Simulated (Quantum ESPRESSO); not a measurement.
# DyClO: parallel and opposed starts, part 2 of 2

Aim: find out which collinear order of DyClO costs least.

Quantum ESPRESSO 7.5; PBE with U = 7.5 eV on Dy f (atomic projectors); plane waves with SSSP 1.3 efficiency PBE potentials, no spin-orbit coupling.

So far: Set-up; Run 1 (ferro ++).

## 3. Start 2: antiferro +−

pw.in reads:

```
&CONTROL
  calculation = 'scf'
  prefix = 'pwscf'
  outdir = './tmp'
  pseudo_dir = './pseudo'
  disk_io = 'nowf'
  tprnfor = .true.
  tstress = .true.
/
&SYSTEM
  ibrav = 0
  celldm(1) = 8
  nat = 6
  ntyp = 4
  ecutwfc = 55
  ecutrho = 440
  nbnd = 44
  occupations = 'smearing'
  smearing = 'fd'
  degauss = 0.00734986
  nspin = 2
  starting_magnetization(1) = 0.25
  starting_magnetization(2) = -0.25
  starting_magnetization(3) = 0
  starting_magnetization(4) = 0
/
&ELECTRONS
  conv_thr = 1.2d-08
  electron_maxstep = 150
  mixing_beta = 0.3
/
ATOMIC_SPECIES
Dy1   162.5000 Dy.paw.z_20.atompaw.wentzcovitch.v1.2.upf
Dy2   162.5000 Dy.paw.z_20.atompaw.wentzcovitch.v1.2.upf
Cl     35.4500 cl_pbe_v1.4.uspp.F.UPF
O      15.9990 O.pbe-n-kjpaw_psl.0.1.UPF
CELL_PARAMETERS alat
   0.9236482881905    0.0000000000000    0.0000000000000
   0.0000000000000    0.9236482881905    0.0000000000000
   0.0000000000000    0.0000000000000    1.5882307149354
ATOMIC_POSITIONS crystal
Dy1     0.0000000000    0.5000000000    0.1668660000
Dy2     0.5000000000    0.0000000000    0.8331340000
Cl      0.0000000000    0.5000000000    0.6277660000
Cl      0.5000000000    0.0000000000    0.3722340000
O       0.0000000000    0.0000000000    0.0000000000
O       0.5000000000    0.5000000000    0.0000000000
K_POINTS automatic
6 6 6 0 0 0
HUBBARD {atomic}
U Dy1-4f 7.5000
U Dy2-4f 7.5000
```

On the command line:

```sh
> OMP_NUM_THREADS=1 mpirun -n 4 pw.x -nk 4 -in pw.in > pw.out
```

The program printed:

```text
[banner, memory and clock lines left out]
Program PWSCF v.7.5 starts

     file Dy.paw.z_20.atompaw.wentzcovitch.v1.2.upf: wavefunction(s)  6S 0P 5D 0D 4F 0F renormalized
     file Dy.paw.z_20.atompaw.wentzcovitch.v1.2.upf: wavefunction(s)  6S 0P 5D 0D 4F 0F renormalized
     file O.pbe-n-kjpaw_psl.0.1.UPF: wavefunction(s)  2P renormalized
     Message from routine setup:
     using ibrav=0 with symmetry is DISCOURAGED, use correct ibrav instead

     bravais-lattice index     =            0
     lattice parameter (alat)  =       8.0000  a.u.
     unit-cell volume          =     693.7401 (a.u.)^3
     number of atoms/cell      =            6
     number of atomic types    =            4
     number of electrons       =        66.00
     number of Kohn-Sham states=           44
     kinetic-energy cutoff     =      55.0000  Ry
     charge density cutoff     =     440.0000  Ry
     scf convergence threshold =      1.2E-08
     mixing beta               =       0.3000
     number of iterations used =            8  plain     mixing
     Exchange-correlation= SLA  PW   PBX  PBC
                           (   1   4   3   4   0   0   0)
     Hubbard projectors: atomic
     Hubbard parameters of DFT+U (Dudarev formulation) in eV:
     U(Dy1-4f) =  7.5000
     U(Dy2-4f) =  7.5000

     Internal variables: lda_plus_u =T, lda_plus_u_kind = 0

     Internal variables: orbital_resolved =F, hub_pot_fix =F, apply_U = F

     celldm(1)=   8.000000  celldm(2)=   0.000000  celldm(3)=   0.000000
     celldm(4)=   0.000000  celldm(5)=   0.000000  celldm(6)=   0.000000

     crystal axes: (cart. coord. in units of alat)
               a(1) = (   0.923648   0.000000   0.000000 )
               a(2) = (   0.000000   0.923648   0.000000 )
               a(3) = (   0.000000   0.000000   1.588231 )

     reciprocal axes: (cart. coord. in units 2 pi/alat)
               b(1) = (  1.082663  0.000000  0.000000 )
               b(2) = (  0.000000  1.082663  0.000000 )
               b(3) = (  0.000000  0.000000  0.629631 )

     PseudoPot. # 1 for Dy read from file:
     Dy.paw.z_20.atompaw.wentzcovitch.v1.2.upf
     Pseudo is Projector augmented-wave + core cor, Zval = 20.0

     PseudoPot. # 2 for Dy read from file:
     Dy.paw.z_20.atompaw.wentzcovitch.v1.2.upf
     Pseudo is Projector augmented-wave + core cor, Zval = 20.0

     PseudoPot. # 3 for Cl read from file:
     cl_pbe_v1.4.uspp.F.UPF
     Pseudo is Ultrasoft + core correction, Zval =  7.0

     PseudoPot. # 4 for O  read from file:
     O.pbe-n-kjpaw_psl.0.1.UPF
     Pseudo is Projector augmented-wave + core cor, Zval =  6.0

     atomic species   valence    mass     pseudopotential
     Dy1              20.00   162.50000     Dy( 1.00)
     Dy2              20.00   162.50000     Dy( 1.00)
     Cl                7.00    35.45000     Cl( 1.00)
     O                 6.00    15.99900     O ( 1.00)

     Starting magnetic structure
     atomic species   magnetization
     Dy1             0.250
     Dy2            -0.250
     Cl              0.000
     O               0.000

      8 Sym. Ops. (no inversion) found ( 4 have fractional translation)

   Cartesian axes

     site n.     atom                  positions (alat units)
         1        Dy1    tau(   1) = (   0.0000000   0.4618241   0.2650217  )
         2        Dy2    tau(   2) = (   0.4618241   0.0000000   1.3232090  )
         3        Cl     tau(   3) = (   0.0000000   0.4618241   0.9970372  )
         4        Cl     tau(   4) = (   0.4618241   0.0000000   0.5911935  )
         5        O      tau(   5) = (   0.0000000   0.0000000   0.0000000  )
         6        O      tau(   6) = (   0.4618241   0.4618241   0.0000000  )

     number of k points=    40  Fermi-Dirac smearing, width (Ry)=  0.0073
                       cart. coord. in units 2pi/alat
        k(    1) = (   0.0000000   0.0000000   0.0000000), wk =   0.0046296
        k(    2) = (   0.0000000   0.0000000   0.1049386), wk =   0.0092593
        k(    3) = (   0.0000000   0.0000000   0.2098771), wk =   0.0092593
        k(    4) = (   0.0000000   0.0000000  -0.3148157), wk =   0.0046296
        k(    5) = (   0.0000000   0.1804439   0.0000000), wk =   0.0185185
        [... 35 further k-points ...]

     Dense  grid:   108073 G-vectors     FFT dimensions: (  50,  50,  90)

     Smooth grid:    38175 G-vectors     FFT dimensions: (  36,  36,  60)

     Generating pointlists ...
     new r_m :   0.2196 (alat units)  1.7571 (a.u.) for type    1
     new r_m :   0.2196 (alat units)  1.7571 (a.u.) for type    2
     new r_m :   0.3011 (alat units)  2.4091 (a.u.) for type    3
     new r_m :   0.2196 (alat units)  1.7571 (a.u.) for type    4

     Initial potential from superposition of free atoms

     starting charge      65.9923, renormalised to      66.0000

     negative rho (up, down):  1.476E-02 1.476E-02

     STARTING HUBBARD OCCUPATIONS:

     =================== HUBBARD OCCUPATIONS ===================
     ------------------------ ATOM    1 ------------------------
     Tr[ns(  1)] (up, down, total) =   7.00000  2.00000  9.00000
     Atomic magnetic moment for atom   1 =   5.00000
     [... lines left out ...]
     ------------------------ ATOM    2 ------------------------
     Tr[ns(  2)] (up, down, total) =   2.00000  7.00000  9.00000
     Atomic magnetic moment for atom   2 =  -5.00000
     [... lines left out ...]
     Number of occupied Hubbard levels =   18.0000

     Atomic wfc used for Hubbard projectors are NOT orthogonalized

     Starting wfcs are   80 randomized atomic wfcs
     Checking if some PAW data can be deallocated...

     Self-consistent Calculation

     iteration #  1     ecut=    55.00 Ry     beta= 0.30
     Davidson diagonalization with overlap
     ethr =  1.00E-02,  avg # of iterations =  2.0

     =================== HUBBARD OCCUPATIONS ===================
     ------------------------ ATOM    1 ------------------------
     Tr[ns(  1)] (up, down, total) =   7.00295  3.53314 10.53609
     Atomic magnetic moment for atom   1 =   3.46980
     [... lines left out ...]
     ------------------------ ATOM    2 ------------------------
     Tr[ns(  2)] (up, down, total) =   0.55270  7.00253  7.55523
     Atomic magnetic moment for atom   2 =  -6.44983
     [... lines left out ...]
     Number of occupied Hubbard levels =   18.0913

     negative rho (up, down):  1.489E-02 1.489E-02

     total energy              =   -1702.26633552 Ry
     estimated scf accuracy    <       5.09184502 Ry

     total magnetization       =    -3.01 Bohr mag/cell
     absolute magnetization    =    10.23 Bohr mag/cell

     iteration #  2     ecut=    55.00 Ry     beta= 0.30
     Davidson diagonalization with overlap
     ethr =  7.71E-03,  avg # of iterations =  5.2

     negative rho (up, down):  1.489E-02 1.491E-02

     total energy              =   -1699.37782139 Ry
     estimated scf accuracy    <     121.60950023 Ry

     total magnetization       =    -2.08 Bohr mag/cell
     absolute magnetization    =     2.45 Bohr mag/cell

     [... further iterations left out ...]

     iteration # 23     ecut=    55.00 Ry     beta= 0.30
     Davidson diagonalization with overlap
     ethr =  1.05E-10,  avg # of iterations =  6.2

     negative rho (up, down):  1.450E-02 1.450E-02

     total energy              =   -1705.41539234 Ry
     estimated scf accuracy    <       0.00000003 Ry

     total magnetization       =     0.00 Bohr mag/cell
     absolute magnetization    =    10.12 Bohr mag/cell

     iteration # 24     ecut=    55.00 Ry     beta= 0.30
     Davidson diagonalization with overlap
     ethr =  3.81E-11,  avg # of iterations =  2.3

     negative rho (up, down):  1.450E-02 1.450E-02

     Magnetic moment per site  (integrated on atomic sphere of radius R)
     atom   1 (R=0.220)  charge= 15.8256  magn=  4.9305
     atom   2 (R=0.220)  charge= 15.8256  magn= -4.9306
     atom   3 (R=0.301)  charge=  6.6978  magn=  0.0035
     atom   4 (R=0.301)  charge=  6.6978  magn= -0.0035
     atom   5 (R=0.220)  charge=  6.1213  magn=  0.0000
     atom   6 (R=0.220)  charge=  6.1213  magn=  0.0000

     End of self-consistent calculation

     =================== HUBBARD OCCUPATIONS ===================
     ------------------------ ATOM    1 ------------------------
     Tr[ns(  1)] (up, down, total) =   7.00329  2.04204  9.04533
     Atomic magnetic moment for atom   1 =   4.96124
     [... lines left out ...]
     ------------------------ ATOM    2 ------------------------
     Tr[ns(  2)] (up, down, total) =   2.04205  7.00329  9.04533
     Atomic magnetic moment for atom   2 =  -4.96124
     [... lines left out ...]
     Number of occupied Hubbard levels =   18.0907

     [... lines left out ...]
     the Fermi energy is    11.5842 ev

!    total energy              =   -1705.41539236 Ry
     estimated scf accuracy    <       0.00000001 Ry
     smearing contrib. (-TS)   =      -0.00000000 Ry
     internal energy E=F+TS    =   -1705.41539236 Ry

     The total energy is F=E-TS. E is the sum of the following terms:
     one-electron contribution =    -430.92216544 Ry
     hartree contribution      =     249.78320088 Ry
     xc contribution           =     -90.20079943 Ry
     ewald contribution        =    -455.67709071 Ry
     Hubbard energy            =       0.02113121 Ry
     one-center paw contrib.   =    -978.41966887 Ry

     total magnetization       =    -0.00 Bohr mag/cell
     absolute magnetization    =    10.12 Bohr mag/cell

     convergence has been achieved in  24 iterations

     negative rho (up, down):  1.450E-02 1.450E-02

     Forces acting on atoms (cartesian axes, Ry/au):

     atom    1 type  1   force =     0.00000000    0.00000000    0.02159753
     atom    2 type  2   force =     0.00000000    0.00000000   -0.02164478
     atom    3 type  3   force =     0.00000000    0.00000000    0.00119950
     atom    4 type  3   force =     0.00000000    0.00000000   -0.00117084
     atom    5 type  4   force =     0.00000000    0.00000000    0.00000929
     atom    6 type  4   force =     0.00000000    0.00000000    0.00000929

     Total force =     0.030623     Total SCF correction =     0.000199

     Computing stress (Cartesian axis) and pressure

     negative rho (up, down):  1.450E-02 1.450E-02
          total   stress  (Ry/bohr**3)                   (kbar)     P=       34.00
   0.00023816   0.00000000   0.00000000           35.03        0.00        0.00
   0.00000000   0.00023816   0.00000000            0.00       35.03        0.00
   0.00000000   0.00000000   0.00021704            0.00        0.00       31.93
```

Wall time 4.7 min (4 MPI ranks of Arm Neoverse V2, shared host); peak memory 1.9 GiB; 19 min of CPU time.

Spin moment in the atom's sphere by atom:

| atom | spin moment in the atom's sphere (μB) |
| --- | --- |
| Dy1 | 4.93 |
| Dy2 | -4.93 |
| Cl3 | 0.00 |
| Cl4 | 0.00 |
| O5 | 0.00 |
| O6 | 0.00 |

Read from the output:

```
smearing term TS       : 3.10e-10 eV
pressure               : 3.400 GPa
magnetization          : 0 μB
absolute magnetization : 10.12 μB
final state            : antiferromagnetic
```

## 4. Run 3 (no spin polarisation)

pw.in, as its differences from that of step 3:

```diff
@@ -13,3 +13,3 @@
   nat = 6
-  ntyp = 4
+  ntyp = 3
   ecutwfc = 55
@@ -20,7 +20,2 @@
   degauss = 0.00734986
-  nspin = 2
-  starting_magnetization(1) = 0.25
-  starting_magnetization(2) = -0.25
-  starting_magnetization(3) = 0
-  starting_magnetization(4) = 0
 /
@@ -32,4 +27,3 @@
 ATOMIC_SPECIES
-Dy1   162.5000 Dy.paw.z_20.atompaw.wentzcovitch.v1.2.upf
-Dy2   162.5000 Dy.paw.z_20.atompaw.wentzcovitch.v1.2.upf
+Dy    162.5000 Dy.paw.z_20.atompaw.wentzcovitch.v1.2.upf
 Cl     35.4500 cl_pbe_v1.4.uspp.F.UPF
@@ -41,4 +35,4 @@
 ATOMIC_POSITIONS crystal
-Dy1     0.0000000000    0.5000000000    0.1668660000
-Dy2     0.5000000000    0.0000000000    0.8331340000
+Dy      0.0000000000    0.5000000000    0.1668660000
+Dy      0.5000000000    0.0000000000    0.8331340000
 Cl      0.0000000000    0.5000000000    0.6277660000
@@ -50,3 +44,2 @@
 HUBBARD {atomic}
-U Dy1-4f 7.5000
-U Dy2-4f 7.5000
+U Dy-4f 7.5000
```

The program printed:

```text
     [... lines left out ...]
Program PWSCF v.7.5 starts
     [... lines left out ...]
     number of atoms/cell      =            6
     [... lines left out ...]
     number of electrons       =        66.00
     number of Kohn-Sham states=           44
     kinetic-energy cutoff     =      55.0000  Ry
     charge density cutoff     =     440.0000  Ry
     scf convergence threshold =      1.2E-08
     [... lines left out ...]
     16 Sym. Ops., with inversion, found ( 8 have fractional translation)
     [... lines left out ...]
     number of k points=    40  Fermi-Dirac smearing, width (Ry)=  0.0073
     [... lines left out ...]
     iteration # 31     ecut=    55.00 Ry     beta= 0.30
     [... lines left out ...]
     Tr[ns(  1)] =   9.38070
     [... lines left out ...]
     Tr[ns(  2)] =   9.38070
     [... lines left out ...]
     the Fermi energy is     9.3923 ev
!    total energy              =   -1704.30999463 Ry
     estimated scf accuracy    <          8.7E-09 Ry
     smearing contrib. (-TS)   =      -0.01960328 Ry
     [... lines left out ...]
     convergence has been achieved in  31 iterations
     [... lines left out ...]
     Total force =     0.043855     Total SCF correction =     0.000267
     [... lines left out ...]
          total   stress  (Ry/bohr**3)                   (kbar)     P=       46.15
     [... lines left out ...]
```

Wall time 2.7 min (4 MPI ranks); peak memory 1.6 GiB; 11 min of CPU time.

Read from the output:

```
smearing term TS : 0.2667 eV
pressure         : 4.615 GPa
final state      : non-magnetic (no spin polarisation)
```

## 5. What a mistake does

As a test, an input with a fault in it is run.

pw.in, as its differences from that of step 4:

```diff
@@ -11,3 +11,2 @@
   ibrav = 0
-  celldm(1) = 8
   nat = 6
@@ -16,6 +15,9 @@
   ecutrho = 440
-  nbnd = 44
+  nbnd = 49
   occupations = 'smearing'
   smearing = 'fd'
-  degauss = 0.00734986
+  nspin = 2
+  starting_magnetization(1) = 0.25
+  starting_magnetization(2) = 0
+  starting_magnetization(3) = 0
 /
@@ -23,3 +25,3 @@
   conv_thr = 1.2d-08
-  electron_maxstep = 150
+  electron_maxstep = 50
   mixing_beta = 0.3
@@ -30,6 +32,6 @@
 O      15.9990 O.pbe-n-kjpaw_psl.0.1.UPF
-CELL_PARAMETERS alat
-   0.9236482881905    0.0000000000000    0.0000000000000
-   0.0000000000000    0.9236482881905    0.0000000000000
-   0.0000000000000    0.0000000000000    1.5882307149354
+CELL_PARAMETERS angstrom
+   3.9101890000    0.0000000000    0.0000000000
+   0.0000000000    3.9101890000    0.0000000000
+   0.0000000000    0.0000000000    6.7236440000
 ATOMIC_POSITIONS crystal
```

The program printed:

```text
     [... lines left out ...]
Program PWSCF v.7.5 starts
     Error in routine  set_occupations (1):
      smearing requires a value for gaussian broadening (degauss)
 %%%%%%%%%%%%%%%%%%%%%%%%%%%%%%%%%%%%%%%%%%%%%%%%%%%%%%%%%%%%%%%%%%%%%%%%%%%%%%
     stopping ...
```

Elapsed: 0.56 s, on 4 MPI ranks; peak memory 0.05 GiB.

The program refused the input before any cycle.

The program's message: “set_occupations (1): smearing requires a value for gaussian broadening (degauss)”

The fault put into the input: smearing without a width.

## 6. The states side by side

An order is kept where moments of 0.15 μB or more survive with the typed signs; meshes match where a doubled cell samples the same k points as the first cell.

Orders:

| start | final state | typed order kept | energy over the lowest (meV a seeded atom) | largest site moment (μB) | net moment (μB a cell of the first run) | mesh matched | CPU time (s) |
| --- | --- | --- | --- | --- | --- | --- | --- |
| ferro ++ | ferromagnetic | yes | 0.5423 | 4.93 | 10 | yes | 991.4 |
| antiferro +- | antiferromagnetic | yes | 0 | 4.931 | 0 | yes | 1132 |
| no spin polarisation | non-magnetic | - | 7520 | 0 | 0 | yes | 658.5 |

## 7. Occupations of the corrected shells in the lowest state

Occupations of the Hubbard shells:

| block | type | shell | spin | electrons | occupation numbers |
| --- | --- | --- | --- | --- | --- |
| 1 | Dy1 | 4f | up | 7.003 | 1.000 1.000 1.000 1.000 1.001 1.001 1.001 |
| 1 | Dy1 | 4f | down | 2.042 | 0.007 0.007 0.007 0.007 0.014 1.000 1.000 |
| 2 | Dy2 | 4f | up | 2.042 | 0.007 0.007 0.007 0.007 0.014 1.000 1.000 |
| 2 | Dy2 | 4f | down | 7.003 | 1.000 1.000 1.000 1.000 1.001 1.001 1.001 |

## 8. Results

| Quantity | Value |
| --- | --- |
| lowest state found | antiferromagnetic (from antiferro +-) |
| largest site moment | 4.93 μB |
| next state with moments | ferromagnetic, 0.542 meV a seeded atom higher |
| state without moments (under the same U) | 7520 meV a seeded atom higher |

What this shows: The two lowest states lie so close that the mesh, the smearing, the functional or spin–orbit coupling could swap them. Under a U the spinless run pays the Hubbard penalty of a partly filled shell, so its energy overstates what forming the moments gains. This is the lowest of 3 collinear or spinless starts, no proof of the ground state. Open 4f shells have many stationary orbital fillings, so the state need not be the lowest, and spin-only moments miss the orbital part. Energies are free energies at an electronic temperature of 1160 K, which lowers moments and differences where the moments are itinerant. In another run degenerate orbitals of a corrected shell are partly filled, so under the U its energy may be too high.

[Logs and program files are shortened in this print: banners, set-up blocks, solver, clock and traceback lines can be left out without a mark of their own.]

[Logs are printed without paths, hosts, clocks, repeated set-up lines and the standing remarks that a program may print on its own settings, such as how far it seeks lower states.]

[Hosts, paths, dates, database ids (printed as entryN), source tags and the programs' standing remarks are cut or masked in the printed files.]

[Where a cell is said to come from a database of computed structures, the database is the Materials Project.]
